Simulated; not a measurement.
# Li_i (6-fold void) in BaLiF3 (Pm-3m), charge 0, part 2 of 2

Aim: the structure, spin and electronic states of Li_i (6-fold void) in BaLiF3 (Pm-3m) with charge 0. The model is a cell of 80 host atoms with 1 Li put in.

Plane-wave PAW DFT, PBEsol; relaxation and single points of a defect supercell.

So far: Starting point; Geometry, PBEsol.

### 3. Single point on the relaxed structure

Level of this step: plane-wave PAW DFT, PBEsol; single point of a neutral defect supercell on the structure relaxed with PBEsol.

Defect states can disperse in a cell of this size, so the energy is taken again at a 2×2×2 shifted mesh, on the relaxed structure. This run also reports how far each state near the gap is spread, and the spin density at the nuclei.

The sampling is now a 2×2×2 shifted mesh.

File q0_M1.point/input.yaml:

```yaml
crystal:
  checkpoint: "../q0_M1.relax.run"
  host: checkpoint
basis:
  ecutwfc: 420
  xc_grid: 2
hamiltonian:
  xc: pbesol
kpoints:
  mp_grid: { grid: [2, 2, 2], shift: [0.5, 0.5, 0.5] }
magnetization:
  spin_polarized: true
  initial_magnetization: 1
  spin_locking: { lock_magnetization: hard }
scf:
  occupations: { method: fermi_dirac, width: 0.01 }
  max_iter: 100
output:
  forces: true
  eigenvalues: true
  charged_corrections:
    epsilon: 2.69
    static_epsilon: 15.66
    defect_position: [0.625, 0.375, 0.625]
  eigenstates: { localisation: true }
  populations: true
  efg: {}
checkpoint:
  read: "../q0_M1.relax.run"
  write: "../q0_M1.point.run"
  compress: false
  write_wavefunctions: false
  write_every: 100000
```

On the command line:

```sh
$ dft run input.yaml --threads 4 --pin off --max-ram 7536MiB --backend cpu --events-out ev --progress --plain --runs-dir out
```

Numbers of over 12 decimals in the logs are rounded to 6 here.

Output:

```text
[...]
crystal.checkpoint: the structure is that of <dir>, a `relax` run, at its step 6: its result, under pbesol at a charge of 0 e; 81 atoms read, 0 with a starting moment; crystal.structure_sha256 for this input is
Ba: output.efg is read without spin–orbit coupling, which moves field gradients at and beside such atoms by some per cent and up to a factor of two; PAW files take it under magnetization.noncollinear and magnetization.spin_orbit
[...]
Crystal: 81 atoms, lattice volume = 992.541 Å³
Basis set: ecut = 420 eV, 19579 PW (Γ), exchange–correlation on 150×150×150 points (8 copies of the dense FFT grid, shifted against one another)
Bands: 355, of which v1, the nominal top of the filled ones, is band 274 counted from 1 (273 counted from 0)
Symmetry: 1 space group operations
[...]
k-points: 4 of 8 (time reversal used)
[...]
Stability of the state it starts from, as read at its close in the collinear treatment: not read negative (Ritz values of 1 − χ₀K, real part plus size of imaginary part, from 1.1 to 1.7, by its mixing steps under no symmetry); [...]
Starting moments: Σ|m| = 1 μB on 81 of 81 sites; this step starts from the density that it was given
[...]
iter 1 solved again at ethr=1.68e-6 eV; its pass at ethr=3.10e-3 eV (dr2=9.22e-3 eV) is discarded
[...]
SCF iter  10: F=-135818.339680 eV  HF=-135818.339680 eV  |F-HF|=0.00e0  |Δ(HF+E_count)|=  4.66e-10  Δρ=4.91e-8 (↑4.91e-8 ↓4.55e-8)  dr2=7.97e-11  dr2_m=1.82e-12  M=1.000 μB ∫|m|=1.053 μB  ethr=1.00e-12  ⟨swp⟩=1.0  Hψ=6356  notcnv=0
SCF 1 converged in 10 iterations: F = -135818.339680 eV  dr2 = 7.97e-11
[...]
SCF converged after 10 iterations
[...]
an eigenvalue changed by more than its tolerance at an iteration that met the thresholds in force, so the SCF went on 2 times: the last check was not made
the last check of whether an eigenvalue changes by more than its tolerance under the output density was not made (no_room)
Magnetization: 1.0000 μB (274.0000 up, 273.0000 down)
Absolute magnetization: 1.0628 μB (∫|ρ↑−ρ↓|, with the PAW one-centre terms)
[...]
Per-site moments (μB) at R_I (Å): [(0.041026, 1.125546), (0.00925995, 1.129854), (-4.333898898079756e-6, 0.800967), [... 78 left out ...]
Free energy (F): -135818.339680 eV
[...]
Internal energy: -135818.337136 eV  (E = F + TS)
E sigma→0 (E₀):  -135818.338408 eV
Entropy (-TS):   -0.002545 eV (-0.031 meV/atom)
Fermi energy:    11.982372 (↑ 12.026782, ↓ 8.504862) eV
[...]
--- Forces (eV/Å), atoms counted from 1 ---
  atom   1  Ba    -0.01432500    -0.01976693    -0.01370656
  atom   2  Ba    -0.00606317    -0.00384218    -0.00540545
  [... 11 atoms left out ...]
  atom  14  Li    -0.00671598    -0.00029989     0.00780089
  [... 29 atoms left out ...]
  atom  44  Li     0.00812050     0.00026803    -0.00633082
  [... 7 atoms left out ...]
  atom  52  Ba    -0.02472815    -0.04841609    -0.02425958
  atom  53  Li     0.00965586     0.00284390     0.01055853
  [... 1 atom left out ...]
  atom  55  F     -0.00136162     0.00987958    -0.02653737
  [... 2 atoms left out ...]
  atom  58  F     -0.02728918     0.00931401    -0.00067027
  [... 12 atoms left out ...]
  atom  71  Ba     0.02115119     0.04612510     0.02059080
  [... 4 atoms left out ...]
  atom  76  F      0.00107673    -0.00857262     0.03168906
  atom  77  F      0.03076491    -0.00863894     0.00169764
  [... 3 atoms left out ...]
  atom  81  Li    -0.00177031     0.00050034    -0.00438847
  max |Σ_I F_I| component: 7.82e-7 eV/Å
--- PAW observables at the nuclei: V_zz in 10²¹ V/m², potentials from the cell's mean, atoms counted from 1 ---
  [... 26 lines on atoms farther from the defect left out ...]
  atom  14  Li V_zz =    -0.038111   η = 0.5421   by run symmetry: allowed
            electrostatic potential = -172.713205 V   contact ρ = 93.000019 e/Å³   contact ρ_s (e/Å³): all electrons +0.000096, valence +0.000097
  [... 58 lines on atoms farther from the defect left out ...]
  atom  44  Li V_zz =    -0.037978   η = 0.5458   by run symmetry: allowed
[...]
atom  52  Ba V_zz =   +15.205169   η = 0.0018   by run symmetry: allowed
[...]
atom  53  Li V_zz =    -0.038531   η = 0.5803   by run symmetry: allowed
[...]
atom  55  F  V_zz =    -1.547357   η = 0.8880   by run symmetry: allowed
[...]
atom  58  F  V_zz =    -1.545885   η = 0.8872   by run symmetry: allowed
[...]
atom  71  Ba V_zz =   +15.186630   η = 0.0019   by run symmetry: allowed
[...]
atom  76  F  V_zz =    -1.545651   η = 0.8828   by run symmetry: allowed
[...]
atom  77  F  V_zz =    -1.547213   η = 0.8832   by run symmetry: allowed
[...]
atom  81  Li V_zz =    +0.751681   η = 0.0004   by run symmetry: allowed
[...]
--- Band table (eV; the first three rows and the last of 8) ---
[...]
[... further k-points left out ...]
--- Löwdin populations: 81 sites ---
  site symbol       q [e]    m [muB]
     0     Ba      8.1539     0.0042
     1     Ba      8.1496     0.0004
  [... 11 atoms left out ...]
    13     Li      2.2942     0.0002
  [... 29 atoms left out ...]
    43     Li      2.2942     0.0002
  [... 7 atoms left out ...]
    51     Ba      8.1060     0.0037
    52     Li      2.2942     0.0002
  [... 1 atom left out ...]
    54      F      7.7400    -0.0003
  [... 2 atoms left out ...]
    57      F      7.7400    -0.0003
  [... 12 atoms left out ...]
    70     Ba      8.1060     0.0037
  [... 4 atoms left out ...]
    75      F      7.7400    -0.0003
    76      F      7.7400    -0.0003
  [... 3 atoms left out ...]
    80     Li      2.3057     0.0098
  spilling = 0.010555 (of n_electrons = 547.000000)
```

Run time: 2.1 min. Hardware: 4 threads of Intel Xeon 6975P-C (Granite Rapids), shared host; peak memory 5.8 GiB.

The column dr2 measures how far the density is from self-consistency, as an energy; F and HF (Harris–Foulkes) agree once it is small.

Under PBEsol at a 2×2×2 shifted mesh the largest force component on this structure is 0.05 eV/Å.

From eigenstates.tsv, first k-point; energies on the run's zero. The participation number counts the atoms that a state is spread over, of 81; bands count from 0.

```csv
spin,band,energy (eV),occupation,participation,largest share on,share
down,267,4.949,1.00,36.7,F10,0.07
down,268,4.949,1.00,41.1,F10,0.06
down,269,4.965,1.00,35.5,F40,0.05
down,270,4.975,1.00,38.9,F9,0.05
down,271,5.055,1.00,44.7,F10,0.04
down,272,5.066,1.00,39.4,F56,0.04
down,273,11.938,0.00,39.6,Ba1,0.06
down,274,12.050,0.00,44.4,Ba72,0.04
down,275,12.736,0.00,17.2,Ba52,0.12
down,276,13.186,0.00,29.5,Ba52,0.07
down,277,13.200,0.00,41.8,Ba21,0.05
up,269,4.965,1.00,35.5,F40,0.05
up,270,4.975,1.00,38.8,F9,0.05
up,271,5.054,1.00,44.6,F10,0.04
up,272,5.065,1.00,39.4,F56,0.04
up,273,11.746,1.00,32.3,Ba1,0.08
up,274,11.977,0.99,44.6,Ba72,0.04
up,275,12.507,0.00,17.3,Ba52,0.12
up,276,12.987,0.00,26.5,Ba71,0.08
up,277,13.138,0.00,41.8,Ba21,0.05
up,278,13.203,0.00,41.7,Ba72,0.05
up,279,13.240,0.00,40.9,Ba31,0.05
```

Löwdin populations of the atoms near the centre, and their excess over far atoms of the same element, which can also hold differences between inequivalent host sites (the log counts sites from 0):

```csv
atom,distance from the centre (Å),electrons,excess
Li81,0.00,2.306,0.000
F55,1.86,7.740,-0.006
F58,1.86,7.740,-0.006
F77,1.86,7.740,-0.006
F76,1.87,7.740,-0.006
Ba52,2.51,8.106,-0.045
Ba71,2.51,8.106,-0.045
Li53,2.77,2.294,-0.012
```

The largest moments in the atoms' spheres: Ba1 0.04, Ba22 0.04, Ba52 0.02, Ba71 0.02, Ba61 0.01, Ba31 0.01 μB.

Isotropic hyperfine couplings from the contact spin densities (Fermi contact term with core polarisation, no dipolar part), the largest:

```csv
atom,isotope,distance from the centre (Å),contact spin density (e/Å³),A (MHz)
F9,19F,6.53,0.0640,39.9
F30,19F,6.53,0.0640,39.9
F29,19F,6.53,0.0639,39.9
F10,19F,6.53,0.0637,39.7
F50,19F,6.53,0.0595,37.1
F69,19F,6.53,0.0594,37.0
F20,19F,6.53,0.0593,37.0
F39,19F,6.53,0.0592,36.9
F28,19F,5.90,0.0569,35.5
F25,19F,5.90,0.0568,35.4
```

From the caveats of place-levels on the PBEsol run of this state at a 2×2×2 shifted mesh, each cut to its opening words:

- charge 0 (1 μB): a band-filling correction moves a carrier to the host's band edge, which changes its energy by -0.096 eV
- charge 0 (1 μB): its alignment with the host at atomic sites is doubtful: the mean over the far sites moves by -0.0816 eV from their farther parts to their nearer, more than [...]
- charge 0 (1 μB): its displacements don't fall off away from the defect: farther atoms stand 0.068 Å off the host's places
- charge 0 (1 μB): its moments are held at its close (magnetization.spin_locking), by a field of 0.044 eV a Bohr magneton, and its energy and levels are of the state that this [...]

### 4. Outcome

```yaml
charge: 0
total_moment: 1.00 μB, locked in the input
energy_gained_in_the_first_finished_relaxation_of_this_state_as_set_up: 3.48 eV, from the start as set up
largest_displacement_from_the_places_given_at_the_start: 0.53 Å
neighbours_of_li81: F 1.86, F 1.86, F 1.86, F 1.86, Ba 2.51, Ba 2.51 Å
states_at_the_filling_edge: filled in part
```

In words: At charge 0 the cell relaxes by 3.48 eV from its start (a figure that depends in part on that start) in its first finished relaxation; after the last one (PBEsol) atoms stand up to 0.53 Å from the places given at the start. place-levels (PBEsol) holds charge 0 at 1 μB, and puts (+1/0) at 6.65 eV (with band filling) (no change of the lowest state) and (0/−1) at 6.62 eV (with band filling) (no change of the lowest state) above the valence top, with a gap of 6.62 eV. The energy fell by 3.485 eV from the randomly displaced start; against the sites as typed, Ba52 ends farthest off, by 0.53 Å, once the mean shift is taken out. Under PBEsol at a 2×2×2 shifted mesh, some levels at the filling edge are filled in part, under a smearing of 0.01 eV. Under PBEsol at a 2×2×2 shifted mesh, the place-levels run that reads this state adds a band-filling term of -0.10 eV, which it does where it finds carriers beyond a band edge of the host. Under PBEsol the spin or a carrier reads as spread out; as far as it is, those hyperfine couplings shrink as the cell grows and aren't those of a centre alone. Limits: PBEsol makes the gap too small and tends to spread out bound carriers; spin–orbit coupling, which can matter with heavy atoms, is left out.

[Logs are printed without paths, hosts, clocks, repeated set-up lines and the standing remarks that a program may print on its own settings, such as how far it seeks lower states.]

[Hosts, paths, dates, database ids (printed as entryN), source tags and the programs' standing remarks are cut or masked in the printed files.]

[A defect's name tells the site on which it was built; relaxed atoms can leave that site.]

[For some hosts the program warned that the k-mesh of the response run may be too coarse for force constants and the static dielectric constant; such warnings are not shown here.]
